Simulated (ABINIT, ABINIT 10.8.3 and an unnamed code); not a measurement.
# Do two plane-wave codes agree on AlPO4 (I-4)?

At matched settings, how closely do two programs agree for AlPO4 (I-4)?

Program: ABINIT 10.8.3 and the unnamed code. Level of theory: LDA and many-body steps on it, plane waves. Results are calculated unless marked as measured.

This is a report of a sequence of runs, with most program output left out.

### 1. The structure

The structure is tetragonal, space group I-4 (No. 82). The conventional cell has a = 5.021 Å, b = 5.021 Å, c = 7.378 Å, α = 90.00°, β = 90.00°, γ = 90.00°. Al has 4 O at 1.73 Å nearest. Nearest to P lie 4 O at 1.52 Å. Nearest to O lie 1 P at 1.52 Å and 1 Al at 1.73 Å. Farther neighbours and most contacts between anions are not listed.

Coordinates:

```cif
data_structure
_symmetry_space_group_name_H-M 'P 1'
_symmetry_Int_Tables_number 1
_cell_length_a 5.1199
_cell_length_b 5.1199
_cell_length_c 5.1199
_cell_angle_alpha 121.277
_cell_angle_beta 121.277
_cell_angle_gamma 87.802
_cell_volume 92.99
loop_
_atom_site_label
_atom_site_type_symbol
_atom_site_fract_x
_atom_site_fract_y
_atom_site_fract_z
_atom_site_occupancy
Al1 Al 0.00000 0.00000 0.00000 1
P2 P 0.75000 0.25000 0.50000 1
O3 O 0.96198 0.59811 0.82492 1
O4 O 0.86295 0.03802 0.63613 1
O5 O 0.77319 0.13705 0.17508 1
O6 O 0.40189 0.22681 0.36387 1
```

The cell and positions are those that the Materials Project relaxed with its own functionals (PBE, PBE+U or r2SCAN), kept fixed.

### 2. Empty states on the mesh, 4×4×4 mesh, 321 bands

This step: ABINIT 10.8.3; DFT, LDA, plane waves, norm-conserving pseudopotentials.

The sums over transitions need many empty states on a uniform mesh; this step solves for them.

Contents of run.abi:

```
acell 3*1.0 Angstrom
rprim 
  -2.510356154100 2.510356154100 3.689080783300
  2.510356154100 -2.510356154100 3.689080783300
  2.510356154100 2.510356154100 -3.689080783300
ntypat 3
znucl 13 15 8
natom 6
typat 1 2 3 3 3 3
xred 
  0.000000000000 0.000000000000 0.000000000000
  0.750000000000 0.250000000000 0.500000000000
  0.961978630000 0.598111740000 0.824924340000
  0.862945710000 0.038021370000 0.636133110000
  0.773187400000 0.137054290000 0.175075660000
  0.401888260000 0.226812600000 0.363866890000
pp_dirpath "pseudos"
pseudos "Al.upf, P.upf, O.upf"
ecut 36
ngkpt 4 4 4
nshiftk 1
shiftk 0 0 0
kptopt 1
chksymbreak 0
iscf -2
irdden 1
istwfk *1
nband 321
nbdbuf 28
tolwfr 1e-09
nstep 60
prtvol 0
indata_prefix "in"
outdata_prefix "out"
tmpdata_prefix "tmp"
```

Command:

```console
OMP_NUM_THREADS=1 mpirun -n 8 abinit run.abi > log
```

Numbers from this step:

| Item | Value |
| --- | --- |
| gap | 5.674 eV |
| k of the valence top | 0, 0, 0 |
| k of the conduction bottom | 0, 0, 0 |
| least direct gap | 5.674 eV |
| k points computed | 14 |
| lowest point of the top converged band, above the valence top | 114.6563 eV |

On this mesh the gap is 5.674 eV.

The density comes from a self-consistent run that is not shown.

### 3. Screening, 4×4×4 mesh, 129 bands, screening to 141.5 eV

The RPA dielectric matrix is built and inverted for each q.

This step: RPA screening on LDA, plane waves, norm-conserving pseudopotentials.

Edit run.abi of step 2 so:

```diff
@@ -24,10 +24,11 @@
 chksymbreak 0
-iscf -2
-irdden 1
 istwfk *1
-nband 321
-nbdbuf 28
-tolwfr 1e-09
-nstep 60
-prtvol 0
+occopt 1
+irdwfk 1
+optdriver 3
+nband 129
+ecuteps 5.2
+inclvkb 2
+awtr 1
+symchi 1
 indata_prefix "in"
```

This step gave:

```
ε∞ with local fields, on this mesh, along the program's q direction : 2.070
the same without local fields                                       : 2.293
plasma frequency                                                    : 21.78 eV
plane waves in the screening matrix                                 : 347
```

Local fields lower ε∞ by 10 %.

### 4. ABINIT, norm-conserving, Godby-Needs plasmon pole

The self-energy is evaluated for the states that the input lists, and the levels follow from it, in one-shot runs by the linearised quasiparticle equation.

This step: G0W0 on LDA, plane waves, norm-conserving pseudopotentials.

Edit run.abi of step 3 so:

```diff
@@ -27,8 +27,15 @@
 irdwfk 1
-optdriver 3
+optdriver 4
 nband 129
+gwcalctyp 0
+ecutsigx 36
+symsigma 1
+nkptgw 1
+kptgw 
+  0.0000000000 0.0000000000 0.0000000000
+bdgw 
+  15 18
 ecuteps 5.2
-inclvkb 2
-awtr 1
-symchi 1
+irdscr 1
+ppmodel 1
 indata_prefix "in"
```

Numbers from this step:

- G0W0 gap on the points computed: 8.822 eV
- starting gap on the mesh: 5.674 eV
- k of the valence top: 0, 0, 0
- k of the conduction bottom: 0, 0, 0
- Z at the valence top: 0.816
- Z at the conduction bottom: 0.881
- least direct G0W0 gap on the computed points: 8.822 eV

The gap on the mesh goes from 5.67 eV to 8.82 eV, a correction of +3.15 eV.

### 5. Screening, 4×4×4 mesh, 129 bands, screening to 141.5 eV

This step: RPA screening on LDA, plane waves, norm-conserving pseudopotentials.

Edit run.abi of step 4 so:

```diff
@@ -27,15 +27,14 @@
 irdwfk 1
-optdriver 4
+optdriver 3
 nband 129
-gwcalctyp 0
-ecutsigx 36
-symsigma 1
-nkptgw 1
-kptgw 
-  0.0000000000 0.0000000000 0.0000000000
-bdgw 
-  15 18
 ecuteps 5.2
-irdscr 1
-ppmodel 1
+inclvkb 2
+awtr 1
+symchi 1
+gwcalctyp 2
+nfreqre 16
+freqremax 40 eV
+nfreqim 8
+spmeth 1
+nomegasf 120
 indata_prefix "in"
```

Numbers from this step:

```
ε∞ with local fields, on this mesh, along the program's q direction : 2.071
the same without local fields                                       : 2.295
plasma frequency                                                    : 21.78 eV
plane waves in the screening matrix                                 : 347
```

### 6. ABINIT, norm-conserving, contour deformation

This step: G0W0 on LDA, plane waves, norm-conserving pseudopotentials.

Edit run.abi of step 5 so:

```diff
@@ -27,14 +27,15 @@
 irdwfk 1
-optdriver 3
+optdriver 4
 nband 129
+gwcalctyp 2
+ecutsigx 36
+symsigma 1
+nkptgw 1
+kptgw 
+  0.0000000000 0.0000000000 0.0000000000
+bdgw 
+  15 18
 ecuteps 5.2
-inclvkb 2
-awtr 1
-symchi 1
-gwcalctyp 2
-nfreqre 16
-freqremax 40 eV
-nfreqim 8
-spmeth 1
-nomegasf 120
+irdscr 1
+gwmem 01
 indata_prefix "in"
```

This step gave:

```yaml
g0w0_gap_on_the_points_computed: 8.832 eV
starting_gap_on_the_mesh: 5.674 eV
k_of_the_valence_top: 0, 0, 0
k_of_the_conduction_bottom: 0, 0, 0
z_at_the_valence_top: 0.807
z_at_the_conduction_bottom: 0.877
least_direct_g0w0_gap_on_the_computed_points: 8.832 eV
```

Against G0W0 in ABINIT (4×4×4 mesh, 129 bands, screening to 141.5 eV, Godby-Needs plasmon pole), the gap moves by +0.010 eV.

### 7. The unnamed code, norm-conserving, Godby-Needs plasmon pole

This step: unnamed code; G0W0 on LDA, plane waves, norm-conserving pseudopotentials.

G0W0 replaces the xc potential by the self-energy, built once from these orbitals. Only a window of levels is corrected, while the sums run over the empty bands that the input names.

Contents of input.yaml:

```yaml
crystal:
  lattice:
    - [-2.5103561541, 2.5103561541, 3.6890807833]
    - [2.5103561541, -2.5103561541, 3.6890807833]
    - [2.5103561541, 2.5103561541, -3.6890807833]
  atoms:
    - { symbol: Al, position: [0.0, 0.0, 0.0] }
    - { symbol: P, position: [0.75, 0.25, 0.5] }
    - { symbol: O, position: [0.96197863, 0.59811174, 0.82492434] }
    - { symbol: O, position: [0.86294571, 0.03802137, 0.63613311] }
    - { symbol: O, position: [0.7731874, 0.13705429, 0.17507566] }
    - { symbol: O, position: [0.40188826, 0.2268126, 0.36386689] }
kpoints:
  mp_grid: { grid: [4, 4, 4] }
hamiltonian:
  xc: lda
  pseudopotentials: { kind: nc, accuracy: standard }
scf:
  occupations: { method: fixed }
gw:
  n_empty_bands: 113
  ecut_chi: 141.5
  qp_bands: [v2, c2]
  qp_kpoints: [[0.0, 0.0, 0.0]]
  screening: { model: godby_needs }
  pair_densities: pseudo
  plasmon_pole_fit_frequency: 21.7825
basis:
  ecutwfc: 979.61
```

Command:

```console
dft run input.yaml --threads 8 --pin off --max-ram 14745MiB --backend cpu --events-out ev --progress --plain --runs-dir out
```

Run time: 8.6 s. Hardware: 8 threads; peak memory 1.8 GiB; 63 s of CPU time.

Numbers from this step:

| Item | Value |
| --- | --- |
| G0W0 gap on the points computed | 8.847 eV |
| starting gap on the mesh | 5.674 eV |
| Z at the valence top | 0.8141 |
| Z at the conduction bottom | 0.8799 |
| k of the valence top | 0, 0, 0 |
| k of the conduction bottom | 0, 0, 0 |
| gap by the linearised equation | 8.872 eV |

Against G0W0 in ABINIT (4×4×4 mesh, 129 bands, screening to 141.5 eV, Godby-Needs plasmon pole), the gap moves by +0.025 eV.

### 8. The unnamed code, PAW, contour deformation

This step: G0W0 on LDA, plane waves, PAW.

Edit input.yaml of step 7 so:

```diff
@@ -16,3 +16,2 @@
   xc: lda
-  pseudopotentials: { kind: nc, accuracy: standard }
 scf:
@@ -24,6 +23,2 @@
   qp_kpoints: [[0.0, 0.0, 0.0]]
-  screening: { model: godby_needs }
-  pair_densities: pseudo
-  plasmon_pole_fit_frequency: 21.7825
-basis:
-  ecutwfc: 979.61
+  screening: { model: contour_deformation }
```

It took 11 s on 8 threads; peak memory 0.95 GiB.

This step gave:

| Property | Result |
| --- | --- |
| G0W0 gap on the points computed | 8.709 eV |
| starting gap on the mesh | 5.636 eV |
| Z at the valence top | 0.8068 |
| Z at the conduction bottom | 0.8779 |
| k of the valence top | 0, 0, 0 |
| k of the conduction bottom | 0, 0, 0 |
| gap by the linearised equation | 8.740 eV |

Against G0W0 in ABINIT (4×4×4 mesh, 129 bands, screening to 141.5 eV, contour deformation), the gap moves by −0.123 eV.

### 9. The unnamed code, norm-conserving, contour deformation

This step: G0W0 on LDA, plane waves, norm-conserving pseudopotentials.

Edit input.yaml of step 8 so:

```diff
@@ -16,2 +16,3 @@
   xc: lda
+  pseudopotentials: { kind: nc, accuracy: standard }
 scf:
@@ -24 +25,4 @@
   screening: { model: contour_deformation }
+  pair_densities: pseudo
+basis:
+  ecutwfc: 979.61
```

Run time: 14 s. Hardware: 8 threads; peak memory 1.8 GiB.

Numbers from this step:

```yaml
g0w0_gap_on_the_points_computed: 8.857 eV
starting_gap_on_the_mesh: 5.674 eV
k_of_the_valence_top: 0, 0, 0
k_of_the_conduction_bottom: 0, 0, 0
gap_by_the_linearised_equation: 8.893 eV
```

Against G0W0 in ABINIT (4×4×4 mesh, 129 bands, screening to 141.5 eV, contour deformation), the gap moves by +0.025 eV.

### 10. The runs together

Times are wall times on the hardware named with each run, good to a factor of about two.

| run | mesh | bands | screening cutoff (eV) | DFT gap (eV) | gap on the mesh (eV) | direct (eV) | ε∞ used | time |
| --- | --- | --- | --- | --- | --- | --- | --- | --- |
| ABINIT, norm-conserving, Godby-Needs plasmon pole | 4×4×4 | 129 | 141.5 | 5.674 | 8.822 | 8.822 | 2.07 | - |
| ABINIT, norm-conserving, contour deformation | 4×4×4 | 129 | 141.5 | 5.674 | 8.832 | 8.832 | 2.07 | - |
| unnamed code, norm-conserving, Godby-Needs plasmon pole | 4×4×4 | 129 | 141.5 | 5.674 | 8.847 | - | 2.07 | 8.6 s |
| unnamed code, PAW, contour deformation | 4×4×4 | 129 | 141.5 | 5.636 | 8.709 | - | 2.09 | 11 s |
| unnamed code, norm-conserving, contour deformation | 4×4×4 | 129 | 141.5 | 5.674 | 8.857 | - | 2.07 | 14 s |

### 11. Summary of results

```json
{
 "ABINIT, norm-conserving, Godby-Needs plasmon pole": "8.822 eV",
 "ABINIT, norm-conserving, contour deformation": "8.832 eV",
 "unnamed code, norm-conserving, Godby-Needs plasmon pole": "8.847 eV",
 "unnamed code, PAW, contour deformation": "8.709 eV",
 "unnamed code, norm-conserving, contour deformation": "8.857 eV",
 "known limits": "not at the basis limit"
}
```

unnamed code, norm-conserving, Godby-Needs plasmon pole lies +0.025 eV from ABINIT, norm-conserving, Godby-Needs plasmon pole; the starts differ by +0.000 eV and the shifts by +0.025 eV. The unnamed code solves the quasiparticle equation for its root while ABINIT linearises it; linearised, the unnamed code gives 8.872 eV, +0.050 eV from ABINIT. The unnamed code, PAW, contour deformation lies −0.123 eV from ABINIT, norm-conserving, contour deformation; the starts differ by −0.038 eV and the shifts by −0.085 eV. The unnamed code solves the quasiparticle equation for its root while ABINIT linearises it; linearised, the unnamed code gives 8.740 eV, −0.092 eV from ABINIT. The unnamed code, norm-conserving, contour deformation lies +0.025 eV from ABINIT, norm-conserving, contour deformation; the starts differ by +0.000 eV and the shifts by +0.025 eV. The unnamed code solves the quasiparticle equation for its root while ABINIT linearises it; linearised, the unnamed code gives 8.893 eV, +0.061 eV from ABINIT. Rows with PAW differ in potentials and in the treatment of core-valence exchange; only pairs with norm-conserving files and the same frequency model test the programs themselves. The unnamed code builds its density on the GW mesh itself and its time holds the whole chain; ABINIT read a density from a denser mesh. Bands and cutoff are finite, so the gap is not at the basis limit. The miss can reach some tenths of an eV and take either sign; the mesh is an error of its own. In the G0W0 runs levels were corrected at 1 k point alone, so a gap called «on the mesh» is the least over those, and an edge elsewhere would be missed.

[Paths, hosts, dates, memory and timing lines, banners, echoed tables and standing remarks are left out of the program output.]

[Logs are printed without paths, hosts, clocks, repeated set-up lines and the standing remarks that a program may print on its own settings, such as how far it seeks lower states.]

[Runs of the session that timed out or met a known fault of the program may be left out.]

[Hosts, paths, dates, database ids (printed as entryN), source tags and the programs' standing remarks are cut or masked in the printed files.]

[G0W0 gaps are taken among the corrected bands and points alone; a level outside them can change the order at an edge.]

[Where the unnamed code stands beside ABINIT at settings called matched, ABINIT's density can come from a denser mesh and the files from another edition; pairs whose starting gaps differed by over 0.03 eV were left out, so agreement reads better than it is.]
